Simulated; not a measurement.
Planning a run of the program on ZrS3 (layers cut from the bulk crystal). The input:

```yaml
crystal:
  lattice:
    - [5.1089150974, 0.0, 0.0]
    - [0.0, 3.6117255699, 0.0]
    - [0.0, 0.0, 35.0]
  atoms:
    - { symbol: S, position: [0.8797050405, 0.75, 0.4157872515] }
    - { symbol: S, position: [0.4714491674, 0.75, 0.4158064238] }
    - { symbol: Zr, position: [0.6756376397, 0.25, 0.4605983688] }
    - { symbol: S, position: [0.175629567, 0.25, 0.4859499107] }
    - { symbol: S, position: [0.675641243, 0.75, 0.5140500893] }
    - { symbol: Zr, position: [0.1756331703, 0.75, 0.5394016312] }
    - { symbol: S, position: [0.3798216426, 0.25, 0.5841935762] }
    - { symbol: S, position: [0.9715657695, 0.25, 0.5842127485] }
  periodic: [true, true, false]
kpoints:
  mp_grid: { grid: [2, 4, 1] }
  band_path:
    path:
      - [0.0, 0.0, 0.0]
      - [0.5, 0.0, 0.0]
      - [0.5, 0.5, 0.0]
      - [0.0, 0.5, 0.0]
      - [0.2, 0.0, 0.0]
      - [0.1, 0.0, 0.0]
    npoints: 1
hamiltonian:
  xc: hse06
  pseudopotentials: { kind: paw, paw: { folder: soft_1 } }
scf:
  occupations: { method: fixed }
  n_extra_bands: 6
  convergence: { dr2_threshold: 1.0e-10 }
output:
  eigenvalues: true
```

```sh
dft run input.yaml --threads 4 --pin off --max-ram 17510MiB --backend cpu --events-out ev --progress --plain --runs-dir out
```

Q: Estimate wall time and host memory on 4 threads of Arm Neoverse V2, shared host.

It took 2.8 min; on shared hardware allow 83 s to 5.5 min. Peak host memory was 8.9 GiB. The sizes that set the cost: 12585 plane waves a state, 6 irreducible k points and 24 SCF cycles.

Exact exchange couples every pair of k points and filled bands, so it costs far more than a semilocal run.

[Paths, hosts, dates, memory and timing lines, banners, echoed tables and standing remarks are left out of the program output.]

[Logs are printed without paths, hosts, clocks, repeated set-up lines and the standing remarks that a program may print on its own settings, such as how far it seeks lower states.]

[Runs of the session that timed out or met a known fault of the program may be left out.]

[Cells called generated may have been cut or substituted from an entry of the Crystallography Open Database or the Materials Project.]

[Hosts, paths, dates, database ids (printed as entryN), source tags and the programs' standing remarks are cut or masked in the printed files.]
